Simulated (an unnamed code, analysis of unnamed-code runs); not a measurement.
# Charge state −1 of Sb_C in SiC (F-43m)

Wanted: the geometry of Sb_C at charge −1 in SiC (F-43m), and the states that it brings. We take a cell of 54 host atoms with 1 C taken out and 1 Sb put in.

Main program and level: unnamed code; plane-wave PAW DFT, PBE; relaxation and single points of a defect supercell at fixed charge in a uniform background.

### 1. Set-up

The cell holds 54 atoms: 27 Si, 26 C and 1 Sb. Its edges and angles: a = 9.290 Å, b = 9.290 Å, c = 9.290 Å, α = 60.0°, β = 60.0°, γ = 60.0°. It derives from SiC (space group F-43m). Nearest the centre at fractional (0.417, 0.417, 0.417): Sb28 at 0.00 Å, Si27 at 1.90 Å, Si29 at 1.90 Å, Si33 at 1.90 Å, Si45 at 1.90 Å, C16 at 3.10 Å, C24 at 3.10 Å, C12 at 3.10 Å. The cell carries charge −1.

Coordinates:

```xyz
54
Lattice="0.0000 6.5691 6.5691 6.5691 0.0000 6.5691 6.5691 6.5691 0.0000" Properties=species:S:1:pos:R:3 pbc="T T T"
Si    0.0000    0.0000    0.0000
C     1.0948    1.0948    1.0948
Si    2.1897    2.1897    0.0000
C     3.2845    3.2845    1.0948
Si    4.3794    4.3794    0.0000
C     5.4742    5.4742    1.0948
Si    2.1897    0.0000    2.1897
C     3.2845    1.0948    3.2845
Si    4.3794    2.1897    2.1897
C     5.4742    3.2845    3.2845
Si    6.5691    4.3794    2.1897
C     7.6639    5.4742    3.2845
Si    4.3794    0.0000    4.3794
C     5.4742    1.0948    5.4742
Si    6.5691    2.1897    4.3794
C     7.6639    3.2845    5.4742
Si    8.7588    4.3794    4.3794
C     9.8536    5.4742    5.4742
Si    0.0000    2.1897    2.1897
C     1.0948    3.2845    3.2845
Si    2.1897    4.3794    2.1897
C     3.2845    5.4742    3.2845
Si    4.3794    6.5691    2.1897
C     5.4742    7.6639    3.2845
Si    2.1897    2.1897    4.3794
C     3.2845    3.2845    5.4742
Si    4.3794    4.3794    4.3794
Sb    5.4742    5.4742    5.4742
Si    6.5691    6.5691    4.3794
C     7.6639    7.6639    5.4742
Si    4.3794    2.1897    6.5691
C     5.4742    3.2845    7.6639
Si    6.5691    4.3794    6.5691
C     7.6639    5.4742    7.6639
Si    8.7588    6.5691    6.5691
C     9.8536    7.6639    7.6639
Si    0.0000    4.3794    4.3794
C     1.0948    5.4742    5.4742
Si    2.1897    6.5691    4.3794
C     3.2845    7.6639    5.4742
Si    4.3794    8.7588    4.3794
C     5.4742    9.8536    5.4742
Si    2.1897    4.3794    6.5691
C     3.2845    5.4742    7.6639
Si    4.3794    6.5691    6.5691
C     5.4742    7.6639    7.6639
Si    6.5691    8.7588    6.5691
C     7.6639    9.8536    7.6639
Si    4.3794    4.3794    8.7588
C     5.4742    5.4742    9.8536
Si    6.5691    6.5691    8.7588
C     7.6639    7.6639    9.8536
Si    8.7588    8.7588    8.7588
C     9.8536    9.8536    9.8536
```

Screening for the image-charge correction: ε∞ = 7.06, ε0 = 10.43, computed on the host (DFPT, PBEsol, on the r2SCAN cell), and a cell off the functional's own equilibrium shifts the ionic part.

The cell's shortest repeat is 9.3 Å.

The run is spin-polarised, with the moment locked to 2 μB.

### 2. Relaxation, PBE

Random displacements of about 0.05 Å break the site symmetry at the start, so that the relaxation can reach a distorted minimum if there is one. Forces are taken at the zone centre alone. The cell holds 1 electron more than the neutral one, with a uniform background that keeps it neutral on the whole. The moment is locked at 2 μB to get this spin state; other moments, where tried, are runs of their own.

Input file qm1_M2.relax_smeared/input.yaml:

```yaml
crystal:
  lattice:
    - [0.0, 2.18969493, 2.18969493]
    - [2.18969493, 0.0, 2.18969493]
    - [2.18969493, 2.18969493, 0.0]
  atoms:
    - { symbol: Si, position: [0.0, 0.0, 0.0] }
    - { symbol: C, position: [0.25, 0.25, 0.25] }
  supercell: [3, 3, 3]
  defects: [{ substitution: { at: 27, symbol: Sb } }]
total_charge: -1
basis:
  ecutwfc: 420
  xc_grid: 2
hamiltonian:
  xc: pbe
  pseudopotentials: { kind: paw, paw: { folder: soft_1 } }
kpoints:
  mp_grid: { grid: [1, 1, 1] }
magnetization:
  spin_polarized: true
  initial_magnetization: 2
  spin_locking: { lock_magnetization: hard }
scf:
  occupations: { method: fermi_dirac, width: 0.01 }
  max_iter: 100
output:
  forces: true
  charged_corrections: { epsilon: 7.06, static_epsilon: 10.43 }
relax:
  f_tol: 0.01
  max_steps: 80
  random_displacement: { amplitude: 0.05, seed: 2904 }
checkpoint:
  write: "../qm1_M2.relax_smeared.run"
  compress: false
  write_wavefunctions: true
  write_every: 100000
```

Launch:

```
> dft run input.yaml --threads 4 --pin off --max-ram 7536MiB --backend cpu --events-out ev --progress --plain --runs-dir out
```

Numbers of over 12 decimals in the logs are rounded to 6 here.

The program printed:

```text
[... repeated set-up lines and file paths are left out, and long positions are rounded to six places ...]
Engine: dft, aarch64-unknown-linux-gnu
Pseudopotentials: kind: paw
Pseudopotential: Si, paw, valence charge 4, recommended cutoff 420 eV (normal), soft_1/Si.paw
Pseudopotential: C, paw, valence charge 4, recommended cutoff 420 eV (normal), soft_1/C.paw
Pseudopotential: Sb, paw, valence charge 15, recommended cutoff 420 eV (normal), soft_1/Sb.paw
Functional definition: PBE
  parameter kappa = 0.804
  parameter beta = 0.066725
  exchange = pbe_x(kappa = kappa, mu = beta*pi^2/3)
  correlation = pbe_c(beta = beta)
Crystal: 54 atoms, lattice volume = 566.950 Å³
Basis set: ecut = 420 eV, 11017 PW (Γ), exchange–correlation on 128×128×128 points (8 copies of the dense FFT grid, shifted against one another)
Bands: 169, of which v1, the nominal top of the filled ones, is band 114 counted from 1 (113 counted from 0)
Symmetry: 1 space group operations
k-points: 1
Non-local potential: Si, projectors of the file, l = 0: 2, l = 1: 2, l = 2: 1
Non-local potential: C, projectors of the file, l = 0: 2, l = 1: 2, l = 2: 1
Non-local potential: Sb, projectors of the file, l = 0: 2, l = 1: 2, l = 2: 2, l = 3: 1
PAW form: soft (Blöchl's): semilocal exchange-correlation on the pseudo side does not see the compensation charge
PAW one-centre angular grid: Si, 110 points (default); XC on 64 Gauss nodes
PAW one-centre angular grid: C, 110 points (default); XC on 64 Gauss nodes
PAW one-centre angular grid: Sb, 590 points (default); XC on 64 Gauss nodes
Initial density: superposition of atomic densities (chi_scale 0.1, normalization cell)
Starting moments: Σ|m| = 2 μB on 54 of 54 sites
Initial wavefunctions: pseudopotential atomic-orbital guess
Functional: x = pbe(κ = 0.804, μ = 0.219515), c = pbe(β = 0.066725)
SCF iter   1: F=—  HF=-30186.144144 eV  |F-HF|=—  |Δ(HF+E_count)|=         —  Δρ=7.66e-2 (↑7.42e-2 ↓7.66e-2)  dr2=1.60e2  dr2_m=4.75e-2  M=2.000 μB ∫|m|=2.001 μB  β_m=0.30  ethr=3.10e-3  ⟨swp⟩=6.0  Hψ=1558  notcnv=0  defer=74
preconditioner: auto → Resta (q_TF=auto, 2.344 Å⁻¹)  ε∞=4.4  [insulator: Δε(μ)=0.138 eV  Ē_g=12.465 eV  σ=0.010 eV  W_gap=1.00  n_scr=136 (ndim 8)  ℏωp=23.0 eV  f_vac=0.000  D(μ)=0.20/eV (n_scr^D=0)  ε∞_Penn≈4.4]
spin=Collinear: Resta preconditioning applied to the charge; magnetization (m = ρ↑ − ρ↓) channel mixes plain (no charge-response kernel on spin).
SCF iter   2: F=—  HF=-30150.700392 eV  |F-HF|=—  |Δ(HF+E_count)|=    3.54e1  Δρ=4.36e-2 (↑4.18e-2 ↓4.36e-2)  dr2=4.98e1  dr2_m=2.65e-2  M=2.000 μB ∫|m|=2.005 μB  β_m=0.48  ethr=3.10e-3  ⟨swp⟩=3.0  Hψ=629  notcnv=0  defer=97
SCF iter   3: F=—  HF=-30136.269369 eV  |F-HF|=—  |Δ(HF+E_count)|=    1.44e1  Δρ=1.21e-2 (↑1.18e-2 ↓1.21e-2)  dr2=2.08e0  dr2_m=4.14e-3  M=2.000 μB ∫|m|=2.076 μB  β_m=0.74  ethr=3.10e-3  ⟨swp⟩=3.0  Hψ=555  notcnv=0  defer=97
SCF iter   4: F=—  HF=-30136.107273 eV  |F-HF|=—  |Δ(HF+E_count)|=   1.62e-1  Δρ=1.50e-3 (↑1.50e-3 ↓1.49e-3)  dr2=3.86e-2  dr2_m=1.66e-4  M=2.000 μB ∫|m|=2.171 μB  β_m=0.83  ethr=9.14e-4  ⟨swp⟩=2.5  Hψ=513  notcnv=0  defer=97
SCF iter   5: F=—  HF=-30136.127022 eV  |F-HF|=—  |Δ(HF+E_count)|=   1.97e-2  Δρ=4.14e-4 (↑3.68e-4 ↓4.14e-4)  dr2=2.51e-3  dr2_m=1.65e-5  M=2.000 μB ∫|m|=2.180 μB  β_m=0.91  ethr=1.69e-5  ⟨swp⟩=3.0  Hψ=453  notcnv=0  defer=97
SCF iter   6: F=—  HF=-30136.129484 eV  |F-HF|=—  |Δ(HF+E_count)|=   2.46e-3  Δρ=1.41e-4 (↑1.41e-4 ↓1.39e-4)  dr2=4.97e-4  dr2_m=7.05e-7  M=2.000 μB ∫|m|=2.181 μB  β_m=0.86  ethr=1.10e-6  ⟨swp⟩=2.0  Hψ=472  notcnv=0  defer=97
SCF iter   7: F=—  HF=-30136.129884 eV  |F-HF|=—  |Δ(HF+E_count)|=   4.00e-4  Δρ=3.12e-5 (↑3.12e-5 ↓3.06e-5)  dr2=2.13e-5  dr2_m=5.66e-8  M=2.000 μB ∫|m|=2.182 μB  β_m=0.87  ethr=2.18e-7  ⟨swp⟩=2.0  Hψ=452  notcnv=0  defer=97
SCF iter   8: F=—  HF=-30136.129891 eV  |F-HF|=—  |Δ(HF+E_count)|=   6.88e-6  Δρ=6.65e-6 (↑6.65e-6 ↓6.09e-6)  dr2=1.16e-6  dr2_m=6.41e-9  M=2.000 μB ∫|m|=2.182 μB  β_m=0.88  ethr=1.10e-9  ⟨swp⟩=5.0  Hψ=1023  notcnv=0
SCF iter   9: F=-30136.129891 eV  HF=-30136.129891 eV  |F-HF|=2.22e-8  |Δ(HF+E_count)|=   4.41e-7  Δρ=1.61e-6 (↑1.61e-6 ↓1.52e-6)  dr2=7.17e-8  dr2_m=6.54e-10  M=2.000 μB ∫|m|=2.182 μB  ethr=5.08e-10  ⟨swp⟩=3.5  Hψ=804  notcnv=0
SCF 1 converged in 9 iterations: F = -30136.129891 eV  dr2 = 7.17e-8
  greatest PAW one-centre occupation: 0.997 electrons in one spin orbital (limit 2), on the Sb atom at site 27 (counted from 0), in its partial waves of l = 2
relax step   1: F+E_penalty+E_count = -30136.12989095 eV  Δ(F+E_penalty+E_count) = +0.000e0 eV  max|allowed force component| = 1.623e1 eV/Å  Δτ_max = 0.0000 Å  (9 SCF iters, dr2 threshold 2.50e-6 eV, accepted)
[... the SCF cycles and remarks between the steps are left out from here to the last step ...]
relax step   2: F+E_penalty+E_count = -30147.05891986 eV  Δ(F+E_penalty+E_count) = -1.093e1 eV  max|allowed force component| = 7.146e0 eV/Å  Δτ_max = 0.1949 Å  (7 SCF iters, dr2 threshold 1.00e-4 eV, accepted)
relax step   3: F+E_penalty+E_count = -30151.98977650 eV  Δ(F+E_penalty+E_count) = -4.931e0 eV  max|allowed force component| = 1.671e0 eV/Å  Δτ_max = 0.1948 Å  (6 SCF iters, dr2 threshold 1.00e-4 eV, accepted)
relax step   4: F+E_penalty+E_count = -30152.73798218 eV  Δ(F+E_penalty+E_count) = -7.482e-1 eV  max|allowed force component| = 5.579e-1 eV/Å  Δτ_max = 0.0946 Å  (6 SCF iters, dr2 threshold 1.00e-4 eV, accepted)
relax step   5: F+E_penalty+E_count = -30152.76378902 eV  Δ(F+E_penalty+E_count) = -2.581e-2 eV  max|allowed force component| = 3.675e-1 eV/Å  Δτ_max = 0.1264 Å  (6 SCF iters, dr2 threshold 1.95e-5 eV, accepted)
relax step   6: F+E_penalty+E_count = -30152.81378791 eV  Δ(F+E_penalty+E_count) = -5.000e-2 eV  max|allowed force component| = 9.094e-2 eV/Å  Δτ_max = 0.0535 Å  (5 SCF iters, dr2 threshold 1.50e-5 eV, accepted)
relax step   7: F+E_penalty+E_count = -30152.81538458 eV  Δ(F+E_penalty+E_count) = -1.597e-3 eV  max|allowed force component| = 2.071e-2 eV/Å  Δτ_max = 0.0051 Å  (6 SCF iters, dr2 threshold 5.17e-7 eV, accepted)
SCF iter   1: F=—  HF=-30152.815127 eV  |F-HF|=—  |Δ(HF+E_count)|=         —  Δρ=5.17e-5 (↑5.08e-5 ↓5.17e-5)  dr2=7.06e-5  dr2_m=3.99e-7  M=2.000 μB ∫|m|=2.159 μB  β_m=0.30  ethr=5.11e-7  ⟨swp⟩=4.0  Hψ=696  notcnv=0  defer=100
SCF iter   2: F=—  HF=-30152.815519 eV  |F-HF|=—  |Δ(HF+E_count)|=   3.91e-4  Δρ=3.58e-5 (↑3.52e-5 ↓3.58e-5)  dr2=3.18e-5  dr2_m=2.37e-7  M=2.000 μB ∫|m|=2.159 μB  β_m=0.61  ethr=3.10e-8  ⟨swp⟩=1.0  Hψ=390  notcnv=0  defer=100
SCF iter   3: F=—  HF=-30152.815510 eV  |F-HF|=—  |Δ(HF+E_count)|=   8.86e-6  Δρ=5.92e-6 (↑5.92e-6 ↓5.52e-6)  dr2=7.30e-7  dr2_m=1.85e-8  M=2.000 μB ∫|m|=2.159 μB  β_m=0.68  ethr=1.40e-8  ⟨swp⟩=2.0  Hψ=433  notcnv=0  defer=100
iter 4 did not close the SCF: its close was put off for a magnetic moment that had not settled (scf_convergence_deferred on its scf_iter line)
SCF iter   4: F=-30152.815510 eV  HF=-30152.815510 eV  |F-HF|=8.36e-9  |Δ(HF+E_count)|=   3.11e-8  Δρ=2.12e-6 (↑2.12e-6 ↓1.88e-6)  dr2=8.58e-8  dr2_m=3.17e-9  M=2.000 μB ∫|m|=2.159 μB  β_m=0.78  ethr=4.39e-11  ⟨swp⟩=5.0  Hψ=1023  notcnv=0
SCF iter   5: F=-30152.815510 eV  HF=-30152.815510 eV  |F-HF|=4.33e-10  |Δ(HF+E_count)|=   1.36e-8  Δρ=4.98e-7 (↑4.98e-7 ↓4.07e-7)  dr2=4.71e-9  dr2_m=1.83e-10  M=2.000 μB ∫|m|=2.159 μB  ethr=3.76e-11  ⟨swp⟩=2.0  Hψ=980  notcnv=0
SCF 8 converged in 5 iterations: F = -30152.815510 eV  dr2 = 4.71e-9
relax step   8: F+E_penalty+E_count = -30152.81550964 eV  Δ(F+E_penalty+E_count) = -1.251e-4 eV  max|allowed force component| = 6.442e-3 eV/Å  Δτ_max = 0.0009 Å  (5 SCF iters, accepted)
NSCF: frozen V_eff on 1 k-points
the band table was solved once a step of the walk had ended and its energy, with any forces and stress, was formed, with the checks that follow a solve (1713 applications of the Hamiltonian). They found nothing against the state; [...]
SCF converged after 5 iterations
Magnetization: 2.0000 μB (115.0000 up, 113.0000 down)
Absolute magnetization: 2.1672 μB (∫|ρ↑−ρ↓|, with the PAW one-centre terms)
Spin contamination: 0.0063 ħ² per cell (⟨S²⟩ above its minimum at these occupations)
Per-site moments (μB) at R_I (Å): [(0.00277805, 0.779888), (0.00655338, 0.779888), (0.00743269, 0.757003), [... 51 left out ...]
Free energy (F): -30152.815510 eV
Harris-Foulkes:  -30152.815510 eV  (|F-HF|=4.33e-10)
Internal energy: -30152.815510 eV  (E = F + TS)
E sigma→0 (E₀):  -30152.815510 eV
Fermi energy:    11.805023 (↑ 11.840965, ↓ 11.437089) eV
--- Per-component energies (eV) ---
  E_band       = 728.714294
  E_kinetic    = 3766.805547
  E_local      = -4293.674955  (includes V_loc(G=0)·N_el)
  E_nonlocal   = 1584.470237
  E_hartree    = 1641.533217
  E_xc         = -2922.522681
  E_vxc        = -2991.570135  (∫ρ·V_xc dr)
  E_paw        = -20970.994817  (= ΣΔE_a)
  E_vpaw       = -620.384556  (= ΣTr[D̂ρ^β])
  E_aug_tail   = 0.001506  (compensation charges beyond the density's cutoff)
  E_ewald      = -8958.433564
  E_smearing   = -0.000000  (= −TS)
  E_closure    = -0.000000  (closes the sum)
  E_deformation_potential = -18.381386  (in the stress; not in F)
  Σ components = -30152.815510   (vs F -30152.815510, Δ=0.00e0)
--- Forces (eV/Å), atoms counted from 1 ---
  atom   1  Si    -0.00050452    -0.00045277     0.00114169
  atom   2  C      0.00030790     0.00067171    -0.00097147
  [... 9 atoms left out ...]
  atom  12  C     -0.00043168     0.00027646     0.00054862
  [... 3 atoms left out ...]
  atom  16  C      0.00163551    -0.00042883     0.00037189
  [... 7 atoms left out ...]
  atom  24  C      0.00590121     0.00200334     0.00248964
  [... 2 atoms left out ...]
  atom  27  Si    -0.00377925    -0.00390787    -0.00000651
  atom  28  Sb    -0.00110099    -0.00328243     0.00191169
  atom  29  Si    -0.00259398    -0.00093814    -0.00051219
  atom  30  C     -0.00352854    -0.00077165     0.00036741
  [... 1 atom left out ...]
  atom  32  C      0.00169278     0.00103239     0.00129299
  atom  33  Si    -0.00168029    -0.00055854    -0.00204354
  [... 11 atoms left out ...]
  atom  45  Si    -0.00089381     0.00056485     0.00303687
  [... 9 atoms left out ...]
  max |Σ_I F_I| component: 1.93e-5 eV/Å
--- Charged-cell corrections in eV (Makov–Payne, q = -1.000 e, ε = 10.430) ---
  F (periodic)     = -30152.815510  (uncorrected; the corrections below are reported, never added to it)
  E_corr1          = +0.240896  (monopole, q²α_M/2εL)
  F Makov-Payne    = -30152.574614  (F + E_corr1; no measured alignment; for a localised charge, not one spread in a band: unchecked)
  no potential alignment in this run, which stands beside a crystal: run the host's input off dft write-host-input, and read the two finished runs by dft place-levels (neither reads a slab, a wire or a sheet, whose cell leaves a vacuum)
--- Band table (eV) ---
  k-point 0 ↑: bands = ["-17.3736", "-17.3498", "-17.3229", "-17.2842", [... 161 left out ...] "18.3005", "18.3158", "18.4233", "18.7082"]
  k-point 0 ↓: bands = ["-17.3644", "-17.3390", "-17.3088", "-17.2704", [... 161 left out ...] "18.4486", "18.4631", "18.4749", "18.7690"]
--- Relaxed structure (8 steps of the walk, 8 accepted, 0 SCFs on fresh bases) ---
  F+E_penalty+E_count = -30152.81550964 eV   max|allowed force component| = 6.442e-3 eV/Å
  atoms:
    - { symbol: Si, position: [0.000751, -0.000589, 0.000531] }
    - { symbol: C, position: [0.083296, 0.081969, 0.084675] }
    [... 9 atoms left out ...]
    - { symbol: C, position: [0.072896, 0.419300, 0.755819] }
    [... 3 atoms left out ...]
    - { symbol: C, position: [0.077008, 0.756035, 0.416853] }
    [... 7 atoms left out ...]
    - { symbol: C, position: [0.420660, 0.071530, 0.755799] }
    [... 2 atoms left out ...]
    - { symbol: Si, position: [0.311909, 0.310555, 0.310895] }
    - { symbol: Sb, position: [0.408202, 0.406873, 0.425996] }
    - { symbol: Si, position: [0.311846, 0.310495, 0.733696] }
    - { symbol: C, position: [0.419357, 0.418027, 0.756241] }
    [... 1 atom left out ...]
    - { symbol: C, position: [0.417418, 0.757033, 0.076740] }
    - { symbol: Si, position: [0.320195, 0.709664, 0.318481] }
    [... 11 atoms left out ...]
    - { symbol: Si, position: [0.710977, 0.318824, 0.318505] }
    [... 9 atoms left out ...]
```

It took 39 s on 4 threads of Arm Neoverse V1, shared host; peak memory 0.93 GiB.

The steps of the relaxation:

| step | energy less that of the first step (eV) | largest force component (eV/Å) |
| --- | --- | --- |
| 1 | 0.0000 | 16.2320 |
| 2 | -10.9290 | 7.1461 |
| 3 | -15.8599 | 1.6714 |
| 4 | -16.6081 | 0.5579 |
| 5 | -16.6339 | 0.3675 |
| 6 | -16.6839 | 0.0909 |
| 7 | -16.6855 | 0.0207 |
| 8 | -16.6856 | 0.0064 |

The atoms that moved most (Å, from the sites as typed, ahead of the random displacement, the mean shift of all atoms taken out):

| atom | dx | dy | dz | length |
| --- | --- | --- | --- | --- |
| Si29 | 0.294 | 0.294 | -0.289 | 0.507 |
| Si27 | -0.293 | -0.293 | -0.288 | 0.505 |
| Si33 | 0.189 | -0.189 | 0.199 | 0.333 |
| Si45 | -0.189 | 0.189 | 0.198 | 0.333 |
| Sb28 | 0.001 | 0.001 | -0.117 | 0.117 |
| C24 | -0.035 | 0.060 | -0.049 | 0.085 |
| C12 | 0.060 | -0.035 | -0.049 | 0.085 |
| C22 | -0.059 | 0.035 | -0.048 | 0.084 |

The largest force component ends at 0.0064 eV/Å, within the tolerance of 0.01 eV/Å. The energy fell by 16.69 eV, counted from the randomly displaced start.

Neighbours of Sb28 at the end:

| atom | distance (Å) |
| --- | --- |
| Si45 | 2.299 |
| Si33 | 2.299 |
| Si29 | 2.336 |
| Si27 | 2.336 |
| C12 | 3.091 |
| C24 | 3.091 |
| C10 | 3.092 |
| C22 | 3.092 |

[end of part 1 of 2]

[Logs are printed without paths, hosts, clocks, repeated set-up lines and the standing remarks that a program may print on its own settings, such as how far it seeks lower states.]

[Hosts, paths, dates, database ids (printed as entryN), source tags and the programs' standing remarks are cut or masked in the printed files.]

[A defect's name tells the site on which it was built; relaxed atoms can leave that site.]

[For some hosts the program warned that the k-mesh of the response run may be too coarse for force constants and the static dielectric constant; such warnings are not shown here.]
